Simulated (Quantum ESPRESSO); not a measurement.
**HfS2 (P-3m1): what a setting does to the phonons**

Which settings are enough for the phonons of HfS2 (P-3m1)?

Method: DFT LDA, scalar-relativistic, plane waves, PseudoDojo norm-conserving pseudopotentials, in Quantum ESPRESSO 7.5.

Experimental background.

For HfS2, 1T layered (bulk crystal), “Stress-Tuned Optical Transitions in Layered 1T-MX2 (M=Hf, Zr, Sn; X=S, Se) Crystals” (2022, pmc:9565717) quotes earlier work: lattice constant a (a, quoted experimental value) 3.63 Å [Literature value; measurement temperature not stated.]; lattice constant c (c, quoted experimental value) 5.86 Å [Literature value; measurement temperature not stated.].

For HfS2, 1T (CVT-grown single crystal with iodine transport agent, 300 K), “The effect of temperature and excitation energy on Raman scattering in bulk HfS2” (2022, arxiv:2212.05924) gives, by Raman scattering, 1.96 eV excitation: Raman mode (Eg (in-plane) at Gamma) 260.8 cm⁻¹; Raman mode (A1g (out-of-plane) at Gamma) 337.4 cm⁻¹.

Report form: the programs' logs are mostly left out.

## Step 1: Starting point

Symmetry: P-3m1, No. 164, trigonal system. Conventional cell: a = 3.640 Å, b = 3.640 Å, c = 6.056 Å, α = 90.00°, β = 90.00°, γ = 120.00°. Nearest to Hf lie 6 S at 2.54 Å. Nearest to S lie 3 Hf at 2.54 Å. Farther neighbours and most contacts between anions are not listed.

## Step 2: A probe with smearing

Before anything dear is run, a loose run with smearing shows whether this is a metal and how far the cell is from rest.

File probe.in:

```
&control
   calculation = 'scf'
   prefix = 'x'
   outdir = './tmp'
   pseudo_dir = './pseudo'
   tprnfor = .true.
   tstress = .true.
   verbosity = 'high'
/
&system
   ibrav = 0
   nat = 3
   ntyp = 2
   ecutwfc = 58.0
   occupations = 'smearing'
   smearing = 'gaussian'
   degauss = 0.01
/
&electrons
   conv_thr = 1.0d-07
   mixing_beta = 0.7
   electron_maxstep = 100
/
ATOMIC_SPECIES
 Hf    178.4900  Hf.upf
 S      32.0600  S.upf
CELL_PARAMETERS angstrom
     3.639664180    0.000000000    0.000000000
    -1.819832090    3.152041640    0.000000000
     0.000000000    0.000000000    6.055562470
ATOMIC_POSITIONS crystal
 Hf     0.000000000   0.000000000   0.000000000
 S      0.666666670   0.333333330   0.763952050
 S      0.333333330   0.666666670   0.236047950
K_POINTS automatic
 6 6 4 0 0 0
```

Launch:

```sh
> OMP_NUM_THREADS=1 mpirun -n 8 pw.x -nk 8 -in probe.in > probe.out
```

Elapsed: 3.6 s, on 8 MPI ranks of Arm Neoverse V2, shared host.

This step gave:

| Quantity | Value |
| --- | --- |
| volume per atom | 23.16 Å³ |
| pressure | -4.536 GPa |
| gap on the k-mesh | 1.072 eV |

A gap of 1.1 eV opens on this mesh, so the crystal is taken as an insulator; the start stands at -4.5 GPa.

## Step 3: Relaxation

The relaxation runs at a cutoff a fifth above that of the response, since stress converges more slowly with the basis than frequencies do. Forces and stress are brought to rest with tight thresholds.

File relax.in:

```
&control
   calculation = 'vc-relax'
   prefix = 'x'
   outdir = './tmp'
   pseudo_dir = './pseudo'
   tprnfor = .true.
   tstress = .true.
   forc_conv_thr = 2.0d-05
   etot_conv_thr = 1.0d-07
   nstep = 40
/
&system
   ibrav = 0
   nat = 3
   ntyp = 2
   ecutwfc = 70
   occupations = 'fixed'
   nbnd = 14
/
&electrons
   conv_thr = 1.0d-11
   mixing_beta = 0.7
   electron_maxstep = 100
/
&ions
/
&cell
   press_conv_thr = 0.2
/
ATOMIC_SPECIES
 Hf    178.4900  Hf.upf
 S      32.0600  S.upf
CELL_PARAMETERS angstrom
     3.639664180    0.000000000    0.000000000
    -1.819832090    3.152041640    0.000000000
     0.000000000    0.000000000    6.055562470
ATOMIC_POSITIONS crystal
 Hf     0.000000000   0.000000000   0.000000000
 S      0.666666670   0.333333330   0.763952050
 S      0.333333330   0.666666670   0.236047950
K_POINTS automatic
 9 9 4 0 0 0
```

Launch:

```sh
> OMP_NUM_THREADS=1 mpirun -n 8 pw.x -nk 8 -in relax.in > relax.out
```

It took 1.9 min on 8 MPI ranks.

The steps of the relaxation:

| step | energy less that of the first step (eV) | largest force (eV/Å) | pressure (GPa) | volume (Å³) |
| --- | --- | --- | --- | --- |
| 1 | 0.0000 | 0.3016 | -4.61 | 69.47 |
| 2 | -0.0372 | 0.0440 | -2.08 | 67.85 |
| 3 | -0.0483 | 0.2711 | -0.10 | 66.51 |
| 4 | -0.0518 | 0.2585 | 0.13 | 66.14 |
| 5 | -0.0557 | 0.2025 | 0.13 | 65.80 |
| 6 | -0.0594 | 0.1117 | 0.01 | 65.35 |
| 7 | -0.0617 | 0.0175 | -0.15 | 64.83 |
| 8 | -0.0636 | 0.0280 | -0.24 | 64.42 |
| 9 | -0.0669 | 0.0671 | -0.30 | 63.83 |
| 10 | -0.0713 | 0.0960 | -0.30 | 63.05 |
| 11 | -0.0761 | 0.1089 | -0.19 | 62.01 |
| 12 | -0.0781 | 0.0803 | -0.09 | 61.54 |
| 13 | -0.0788 | 0.0374 | -0.11 | 61.80 |
| 14 | -0.0790 | 0.0031 | -0.02 | 61.93 |
| 15 | -0.0790 | 0.0003 | 0.00 | 61.92 |
| 16 | -0.0788 | 0.0003 | -0.01 | 61.92 |

```
conventional cell, symmetrised  before  after   change
                         a (Å)   3.640  3.549   -2.5 %
                         b (Å)   3.640  3.549   -2.5 %
                         c (Å)   6.056  5.675   -6.3 %
              volume (Å³/atom)   23.16  20.64  -10.9 %
```

The atoms that moved most (Å, as changes of fractional coordinates times the final cell):

```
atom     dx     dy      dz  length
  S2  0.000  0.000  -0.102   0.102
  S3  0.000  0.000   0.102   0.102
```

Final coordinates:

```
CELL_PARAMETERS angstrom
3.54950 0.00000 0.00000
-1.77475 3.07396 0.00000
0.00000 0.00000 5.67529
ATOMIC_POSITIONS crystal
Hf 0.00000 0.00000 0.00000
S 0.66667 0.33333 0.74599
S 0.33333 0.66667 0.25401
```

The last row of the table of steps is pw.x's closing run on a basis chosen anew for the final cell, so its energy can jump.

This step gave:

```
volume per atom   : 20.64 Å³
pressure          : -0.005333 GPa
gap on the k-mesh : 0.6546 eV
```

The volume changes by -10.9 % from the cell with which this run began.

## Step 4: Self-consistent run for the response

The response is built on this ground state, so it is converged far tighter than an energy would need. With a gap, occupations are fixed, which also allows the response to an electric field.

File scf.in:

```
&control
   calculation = 'scf'
   prefix = 'x'
   outdir = './tmp'
   pseudo_dir = './pseudo'
   tprnfor = .true.
   tstress = .true.
/
&system
   ibrav = 0
   nat = 3
   ntyp = 2
   ecutwfc = 58.0
   occupations = 'fixed'
   nbnd = 14
/
&electrons
   conv_thr = 1.0d-12
   mixing_beta = 0.7
   electron_maxstep = 100
/
ATOMIC_SPECIES
 Hf    178.4900  Hf.upf
 S      32.0600  S.upf
CELL_PARAMETERS angstrom
     3.549497893    0.000000000    0.000000000
    -1.774748947    3.073955346    0.000000000
     0.000000000    0.000000000    5.675294518
ATOMIC_POSITIONS crystal
 Hf     0.000000000   0.000000000   0.000000000
 S      0.666666667   0.333333333   0.745994870
 S      0.333333333   0.666666667   0.254005130
K_POINTS automatic
 9 9 4 0 0 0
```

Launch:

```sh
> OMP_NUM_THREADS=1 mpirun -n 8 pw.x -nk 8 -in scf.in > scf.out
```

Wall time 8.1 s (8 MPI ranks).

Numbers from this step:

```
pressure          : -0.007667 GPa
gap on the k-mesh : 0.6545 eV
```

The cell stands at -0.0077 GPa, close enough for phonons.

## Step 5: Zone-centre response

At q = 0 one unit cell holds all displacements; symmetry groups them into irreducible representations that are solved one by one. The response to a field gives ε∞ and the Born charges, which polar modes need.

File ph.in:

```
phonons
&inputph
   prefix = 'x'
   outdir = './tmp'
   fildyn = 'g.dyn'
   tr2_ph = 1.0d-18
   epsil = .true.
/
0.000000000000 0.000000000000 0.000000000000
```

Launch:

```sh
> OMP_NUM_THREADS=1 mpirun -n 8 ph.x -nk 8 -in ph.in > ph.out
```

The job ended after 3.2 min (8 MPI ranks).

Numbers from this step:

```yaml
miss_of_the_charge_sum_rule: 0.09940 e
largest_acoustic_frequency_at_the_zone_centre_before_the_sum_rule: -0.45 cm⁻¹
highest_optical_zone_centre_mode_no_lo_to_term: 334.8 cm⁻¹
lowest_optical_zone_centre_mode: 154.7 cm⁻¹
mean_high_frequency_dielectric_constant: 10.75
largest_born_charge_in_size_third_of_the_trace: 5.412 e
```

Born charge (rows field, columns displacement), before the sum rule (e), principal values of the symmetric part by kind of site:

```csv
atom,atoms with these values,low,middle,high,mean
Hf1,1,2.15,7.04,7.04,5.41
S2,2,-3.57,-3.57,-1.08,-2.74
```

In full for Hf1:

```
7.04 0.00 0.00
0.00 7.04 0.00
0.00 0.00 2.15
```

High-frequency dielectric tensor:

```
12.75  0.00  0.00
 0.00 12.75  0.00
 0.00  0.00  6.74
```

The acoustic modes at Γ come out as far as 0.5 cm⁻¹ from zero, where they should vanish, a small numerical error; the Born charges miss their sum rule by 0.099 e, too much: mesh or cutoff is short for the field response.

## Step 6: Modes with the sum rule

A rigid shift of the crystal must cost nothing, but grids and finite bases break this; the acoustic sum rule is imposed before the matrix is diagonalised again. With Born charges the intensities follow, and the static dielectric tensor.

File dynmat.in:

```
&input
   fildyn = 'g.dyn'
   asr = 'crystal'
   fileig = 'dynmat.eig'
   lperm = .true.
/
```

Launch:

```sh
> dynmat.x -in dynmat.in > dynmat.out
```

The job ended after 0.53 s (1 thread).

Numbers from this step:

```
mean static dielectric constant : 34.52
```

Unit eigenvectors of the mass-weighted matrix after the sum rule; no LO-TO term. The modes at Γ (shares of kinetic energy by element, %):

```
mode  frequency (cm⁻¹)  symmetry  Hf %  S %
   1               0.0  acoustic    74   26
   2               0.0  acoustic    74   26
   3               0.0  acoustic    74   26
   4             154.7        Eu    26   74
   5             154.7        Eu    26   74
   6             265.0        Eg     0  100
   7             265.0        Eg     0  100
   8             308.6       A2u    26   74
   9             334.8       A1g     0  100
```

Displacements in mode 5 (154.7 cm⁻¹), the largest set to 1:
```
Hf1  0.26 -0.36  0.00
S2  -0.73  1.00  0.00
S3  -0.73  1.00  0.00
```

Displacements in mode 8 (308.6 cm⁻¹), the largest set to 1:
```
Hf1  0.00  0.00 -0.36
S2   0.00  0.00  1.00
S3   0.00  0.00  1.00
```

Degenerate modes summed, no LO-TO term. Lines of the infrared spectrum (strongest = 100):

```csv
position (cm⁻¹),lines merged,label,"IR intensity, relative"
155,2,Eu,100
265,2,Eg,0.0
309,1,A2u,4.6
335,1,A1g,0.0
```

Static dielectric tensor (ions relaxed, fixed cell):

```
48.00  0.00  0.00
 0.00 48.00  0.00
 0.00  0.00  7.56
```

The rule moves no optical mode by more than 0.1 cm⁻¹.

## Step 7: Modes along a direction of q (1 0 0)

A longitudinal polar mode sets up a macroscopic field that stiffens it; the term hangs on the direction from which q goes to zero.

File dynmat.in:

```
&input
   fildyn = 'g.dyn'
   asr = 'crystal'
   fileig = 'dynmat.eig'
   q(1) = 1.0
   q(2) = 0.0
   q(3) = 0.0
/
```

Launch:

```sh
> dynmat.x -in dynmat.in > dynmat.out
```

It took 0.51 s on 1 thread.

This step gave:

```
highest mode moved by the LO-TO term : 300.1 cm⁻¹
```

Zone-centre frequencies as printed; negative means imaginary. Modes:

| mode | frequency (cm⁻¹) |
| --- | --- |
| 1 | 0 |
| 2 | 0 |
| 3 | 0 |
| 4 | 154.7 |
| 5 | 265 |
| 6 | 265 |
| 7 | 300.1 |
| 8 | 308.6 |
| 9 | 334.8 |

The field moves one mode, from 155 to 300 cm⁻¹; the others stay.

## Step 8: The LO-TO splitting (0 0 1)

File dynmat.in:

```
&input
   fildyn = 'g.dyn'
   asr = 'crystal'
   fileig = 'dynmat.eig'
   q(1) = 0.0
   q(2) = 0.0
   q(3) = 1.0
/
```

Launch:

```sh
> dynmat.x -in dynmat.in > dynmat.out
```

It took 0.52 s on 1 thread.

Read from the output:

```yaml
highest_mode_moved_by_the_lo_to_term: 326.9 cm⁻¹
```

Zone-centre frequencies as printed; negative means imaginary. Modes:

```csv
mode,frequency (cm⁻¹)
1,0
2,0
3,0
4,154.7
5,154.7
6,265
7,265
8,326.9
9,334.8
```

The field moves one mode, from 309 to 327 cm⁻¹; the others stay.

## Step 9: Modes along a direction of q (1 1 1)

File dynmat.in:

```
&input
   fildyn = 'g.dyn'
   asr = 'crystal'
   fileig = 'dynmat.eig'
   q(1) = 1.0
   q(2) = 1.0
   q(3) = 1.0
/
```

Launch:

```sh
> dynmat.x -in dynmat.in > dynmat.out
```

It took 0.52 s on 1 thread.

Numbers from this step:

| Item | Value |
| --- | --- |
| highest mode moved by the LO-TO term | 320.1 cm⁻¹ |

Zone-centre frequencies as printed; negative means imaginary. Modes:

```
mode  frequency (cm⁻¹)
   1                 0
   2                 0
   3                 0
   4             154.7
   5               265
   6               265
   7             267.2
   8             320.1
   9             334.8
```

The field moves 2 modes; the highest of them now lies at 320 cm⁻¹, where the highest that moved away lay at 309.

## Step 10: Ground state, cutoff 20 Ry

Energy, stress and frequencies converge at unlike rates, so the cutoff is scanned on the frequencies themselves.

scf.in: that of step 4 with these lines changed.

```diff
@@ -12,3 +12,3 @@
    ntyp = 2
-   ecutwfc = 58.0
+   ecutwfc = 20.0
    occupations = 'fixed'
```

Launch:

```sh
> OMP_NUM_THREADS=1 mpirun -n 8 pw.x -nk 8 -in scf.in > scf.out
```

Elapsed: 1.7 s, on 8 MPI ranks.

## Step 11: Linear response at Γ, cutoff 20 Ry

It starts from a fresh copy of the ground state of step 10.

ph.in: that of step 5 with these lines changed.

```diff
@@ -4,3 +4,3 @@
    outdir = './tmp'
-   fildyn = 'g.dyn'
+   fildyn = 's.dyn'
    tr2_ph = 1.0d-18
```

Launch:

```sh
> OMP_NUM_THREADS=1 mpirun -n 8 ph.x -nk 8 -in ph.in > ph.out
```

Wall time 22 s (8 MPI ranks); 2.9 min of CPU time.

## Step 12: Self-consistent run for the response, cutoff 29 Ry

scf.in: that of step 10 with these lines changed.

```diff
@@ -12,3 +12,3 @@
    ntyp = 2
-   ecutwfc = 20.0
+   ecutwfc = 29.0
    occupations = 'fixed'
```

Launch:

```sh
> OMP_NUM_THREADS=1 mpirun -n 8 pw.x -nk 8 -in scf.in > scf.out
```

Elapsed: 3.1 s, on 8 MPI ranks; 23 s of CPU time.

## Step 13: Zone-centre response, cutoff 29 Ry

It starts from a fresh copy of the ground state of step 12.

ph.in is that of step 11.

Launch:

```sh
> OMP_NUM_THREADS=1 mpirun -n 8 ph.x -nk 8 -in ph.in > ph.out
```

Wall time 62 s (8 MPI ranks); 8.3 min of CPU time.

## Step 14: Ground state, cutoff 38 Ry

scf.in: that of step 12 with these lines changed.

```diff
@@ -12,3 +12,3 @@
    ntyp = 2
-   ecutwfc = 29.0
+   ecutwfc = 38.0
    occupations = 'fixed'
```

Launch:

```sh
> OMP_NUM_THREADS=1 mpirun -n 8 pw.x -nk 8 -in scf.in > scf.out
```

Wall time 5 s (8 MPI ranks); 38 s of CPU time.

## Step 15: Linear response at Γ, cutoff 38 Ry

It starts from a fresh copy of the ground state of step 14.

ph.in is that of step 13.

Launch:

```sh
> OMP_NUM_THREADS=1 mpirun -n 8 ph.x -nk 8 -in ph.in > ph.out
```

Wall time 1.7 min (8 MPI ranks); 14 min of CPU time.

## Step 16: Self-consistent run for the response, cutoff 46 Ry

scf.in: that of step 14 with these lines changed.

```diff
@@ -12,3 +12,3 @@
    ntyp = 2
-   ecutwfc = 38.0
+   ecutwfc = 46.0
    occupations = 'fixed'
```

Launch:

```sh
> OMP_NUM_THREADS=1 mpirun -n 8 pw.x -nk 8 -in scf.in > scf.out
```

Run time: 5.6 s. Hardware: 8 MPI ranks; 44 s of CPU time.

## Step 17: Linear response at Γ, cutoff 46 Ry

It starts from a fresh copy of the ground state of step 16.

ph.in is that of step 15.

Launch:

```sh
> OMP_NUM_THREADS=1 mpirun -n 8 ph.x -nk 8 -in ph.in > ph.out
```

It took 2.1 min on 8 MPI ranks.

The highest optical mode without the LO-TO term lies at 334.7 cm⁻¹, -0.3 from the run before, and the lowest at 154.5 cm⁻¹.

## Step 18: Zone-centre response, cutoff 58 Ry

It starts from a fresh copy of the ground state of step 4.

ph.in is that of step 17.

Elapsed: 3.4 min, on 8 MPI ranks.

The highest optical mode without the LO-TO term lies at 334.8 cm⁻¹, +0.1 from the run before, and the lowest at 154.7 cm⁻¹.

## Step 19: Ground state, cutoff 72 Ry

scf.in: that of step 16 with these lines changed.

```diff
@@ -12,3 +12,3 @@
    ntyp = 2
-   ecutwfc = 46.0
+   ecutwfc = 72.0
    occupations = 'fixed'
```

Launch:

```sh
> OMP_NUM_THREADS=1 mpirun -n 8 pw.x -nk 8 -in scf.in > scf.out
```

It took 12 s on 8 MPI ranks; 97 s of CPU time.

## Step 20: Linear response at Γ, cutoff 72 Ry

It starts from a fresh copy of the ground state of step 19.

ph.in is that of step 18.

Launch:

```sh
> OMP_NUM_THREADS=1 mpirun -n 8 ph.x -nk 8 -in ph.in > ph.out
```

Run time: 4.6 min. Hardware: 8 MPI ranks; 36 min of CPU time.

The highest optical mode without the LO-TO term lies at 334.8 cm⁻¹, +0.0 from the run before, and the lowest at 154.7 cm⁻¹.

## Step 21: The series together: ecutwfc

No sum rule. Series, by row:

| ecutwfc (Ry) | mode 1 (cm⁻¹) | mode 2 (cm⁻¹) | mode 3 (cm⁻¹) | mode 4 (cm⁻¹) | mode 5 (cm⁻¹) | mode 6 (cm⁻¹) | mode 7 (cm⁻¹) | mode 8 (cm⁻¹) | mode 9 (cm⁻¹) | mean ε∞ | pressure (GPa) | CPU time (s) |
| --- | --- | --- | --- | --- | --- | --- | --- | --- | --- | --- | --- | --- |
| 20 | -3.06 | -1.02 | -1.02 | 159.6 | 159.6 | 265.5 | 265.5 | 308.7 | 335.5 | 10.46 | -26.13 | 184 |
| 29 | 0.38 | 0.38 | 0.52 | 155.1 | 155.1 | 265.6 | 265.6 | 308.3 | 335.8 | 10.81 | -11.84 | 521.6 |
| 38 | 0.55 | 0.7 | 0.7 | 154.7 | 154.7 | 265.2 | 265.2 | 308.7 | 335 | 10.77 | -3.41 | 864.2 |
| 46 | 0.67 | 0.81 | 0.81 | 154.5 | 154.5 | 264.9 | 264.9 | 308.5 | 334.7 | 10.75 | -0.63 | 1032 |
| 58 | -0.45 | 0.2 | 0.2 | 154.7 | 154.7 | 265 | 265 | 308.6 | 334.8 | 10.75 | -0.01 | 1700 |
| 72 | -0.41 | 0.12 | 0.12 | 154.7 | 154.7 | 265 | 265 | 308.6 | 334.8 | 10.75 | 0 | 2279 |

Shifts of the modes along the series. Table of frequency less that of the tightest run by ecutwfc:

| ecutwfc (Ry) | optical mode 1 (cm⁻¹) | optical mode 3 (cm⁻¹) | optical mode 5 (cm⁻¹) | optical mode 6 (cm⁻¹) |
| --- | --- | --- | --- | --- |
| 20.0 | 4.88 | 0.46 | 0.12 | 0.75 |
| 29.0 | 0.38 | 0.59 | -0.32 | 1.04 |
| 38.0 | -0.02 | 0.18 | 0.04 | 0.19 |
| 46.0 | -0.18 | -0.09 | -0.1 | -0.11 |
| 58.0 | 0.01 | 0 | 0 | 0 |
| 72.0 | 0 | 0 | 0 | 0 |

The optical modes lie up to 4.9 cm⁻¹ from the reference run of the series, and 0.01 cm⁻¹ in the run next to it. These are the frequencies of ph.x before the sum rule.

## Step 22: Ground state, k mesh 2×2×1

scf.in: that of step 19 with these lines changed.

```diff
@@ -12,3 +12,3 @@
    ntyp = 2
-   ecutwfc = 72.0
+   ecutwfc = 58.0
    occupations = 'fixed'
@@ -33,2 +33,2 @@
 K_POINTS automatic
- 9 9 4 0 0 0
+ 2 2 1 0 0 0
```

Launch:

```sh
> OMP_NUM_THREADS=1 mpirun -n 8 pw.x -nk 2 -in scf.in > scf.out
```

It took 1.4 s on 8 MPI ranks.

## Step 23: Linear response at Γ, k mesh 2×2×1

The response is a sum over the zone, so the k mesh is scanned at a fixed cell.

It starts from a fresh copy of the ground state of step 22.

ph.in is that of step 20.

Launch:

```sh
> OMP_NUM_THREADS=1 mpirun -n 8 ph.x -nk 2 -in ph.in > ph.out
```

Run time: 12 s. Hardware: 8 MPI ranks.

## Step 24: Self-consistent run for the response, k mesh 3×3×1

scf.in: that of step 22 with these lines changed.

```diff
@@ -33,2 +33,2 @@
 K_POINTS automatic
- 2 2 1 0 0 0
+ 3 3 1 0 0 0
```

Launch:

```sh
> OMP_NUM_THREADS=1 mpirun -n 8 pw.x -nk 2 -in scf.in > scf.out
```

Run time: 1.7 s. Hardware: 8 MPI ranks.

## Step 25: Zone-centre response, k mesh 3×3×1

It starts from a fresh copy of the ground state of step 24.

ph.in is that of step 23.

Launch:

```sh
> OMP_NUM_THREADS=1 mpirun -n 8 ph.x -nk 2 -in ph.in > ph.out
```

The job ended after 22 s (8 MPI ranks).

## Step 26: Self-consistent run for the response, k mesh 4×4×2

scf.in: that of step 24 with these lines changed.

```diff
@@ -33,2 +33,2 @@
 K_POINTS automatic
- 3 3 1 0 0 0
+ 4 4 2 0 0 0
```

Launch:

```sh
> OMP_NUM_THREADS=1 mpirun -n 8 pw.x -nk 8 -in scf.in > scf.out
```

Wall time 2.5 s (8 MPI ranks).

## Step 27: Linear response at Γ, k mesh 4×4×2

It starts from a fresh copy of the ground state of step 26.

ph.in is that of step 25.

Launch:

```sh
> OMP_NUM_THREADS=1 mpirun -n 8 ph.x -nk 8 -in ph.in > ph.out
```

The job ended after 37 s (8 MPI ranks; 4.9 min of CPU time).

## Step 28: Self-consistent run for the response, k mesh 6×6×3

scf.in: that of step 26 with these lines changed.

```diff
@@ -33,2 +33,2 @@
 K_POINTS automatic
- 4 4 2 0 0 0
+ 6 6 3 0 0 0
```

Launch:

```sh
> OMP_NUM_THREADS=1 mpirun -n 8 pw.x -nk 8 -in scf.in > scf.out
```

The job ended after 4.9 s (8 MPI ranks; 38 s of CPU time).

## Step 29: Zone-centre response, k mesh 6×6×3

It starts from a fresh copy of the ground state of step 28.

ph.in is that of step 27.

Launch:

```sh
> OMP_NUM_THREADS=1 mpirun -n 8 ph.x -nk 8 -in ph.in > ph.out
```

Run time: 96 s. Hardware: 8 MPI ranks; 13 min of CPU time.

## Step 30: Ground state, k mesh 8×8×4

scf.in: that of step 28 with these lines changed.

```diff
@@ -33,2 +33,2 @@
 K_POINTS automatic
- 6 6 3 0 0 0
+ 8 8 4 0 0 0
```

Launch:

```sh
> OMP_NUM_THREADS=1 mpirun -n 8 pw.x -nk 8 -in scf.in > scf.out
```

Run time: 7.5 s. Hardware: 8 MPI ranks; 59 s of CPU time.

## Step 31: Linear response at Γ, k mesh 8×8×4

It starts from a fresh copy of the ground state of step 30.

ph.in is that of step 29.

Launch:

```sh
> OMP_NUM_THREADS=1 mpirun -n 8 ph.x -nk 8 -in ph.in > ph.out
```

Run time: 2.7 min. Hardware: 8 MPI ranks.

The highest optical mode without the LO-TO term lies at 334.8 cm⁻¹, +0.0 from the run before, and the lowest at 153.3 cm⁻¹.

(Part 1 of 2 ends here.)

[Host names and launcher messages were left out of these logs when they were recorded.]

[Logs are printed without paths, hosts, clocks, repeated set-up lines and the standing remarks that a program may print on its own settings, such as how far it seeks lower states.]

[Hosts, paths, dates, database ids (printed as entryN), source tags and the programs' standing remarks are cut or masked in the printed files.]
